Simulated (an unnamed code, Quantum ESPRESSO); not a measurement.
LiCl, space group Fm-3m: vibrational modes at Γ.

Computed with the unnamed code: DFT LDA, scalar-relativistic, plane waves, PseudoDojo norm-conserving pseudopotentials. Settings: cutoff 1006.82 eV, 8×8×8 k-mesh, fixed occupations. The program's warnings: cutoff below recommended.

The database entry behind the starting cell differs from later determinations by our own check (0.1 to 0.3 % short, probably kX units), so it need not match the best structure at ambient conditions.

No LO-TO term; unit eigenvectors of the mass-weighted matrix. Modes at Γ, with each element's share of the kinetic energy:

| mode | frequency (cm⁻¹) | symmetry | Li % | Cl % |
| --- | --- | --- | --- | --- |
| 1 | 0.0 | T1u | 16 | 84 |
| 2 | 0.0 | T1u | 16 | 84 |
| 3 | 0.0 | T1u | 16 | 84 |
| 4 | 228.5 | T1u | 84 | 16 |
| 5 | 228.5 | T1u | 84 | 16 |
| 6 | 228.5 | T1u | 84 | 16 |

Displacements in mode 5 (228.5 cm⁻¹), the largest set to 1:
```
Li1  0.00  0.00  1.00
Cl2  0.00  0.00 -0.20
```

Q: Describe the result.

The highest mode in this list at Γ, 228.5 cm⁻¹, is mostly motion of Li (84 % of the kinetic energy). 2 atoms give 6 modes, of which three are translations at zero and 3 are optical. In the optical mode the centre of mass rests, so Li takes the share M(Cl)/(M(Li) + M(Cl)) = 84 % of the kinetic energy.

Cost of the run (unnamed code, DFPT phonons and Raman tensors, LDA, LiCl, 2 atoms, k-mesh 8×8×8, cutoff 1006.8 eV): 47 s of wall time on 2 threads of Intel Xeon Platinum 8375C at 2.90GHz (Ice Lake), shared host.

[Host names and launcher messages were left out of these logs when they were recorded.]

[Logs are printed without paths, hosts, clocks, repeated set-up lines and the standing remarks that a program may print on its own settings, such as how far it seeks lower states.]

[Hosts, paths, dates, database ids (printed as entryN), source tags and the programs' standing remarks are cut or masked in the printed files.]

[This study's Quantum ESPRESSO runs used a patched development version (8.0dev).]
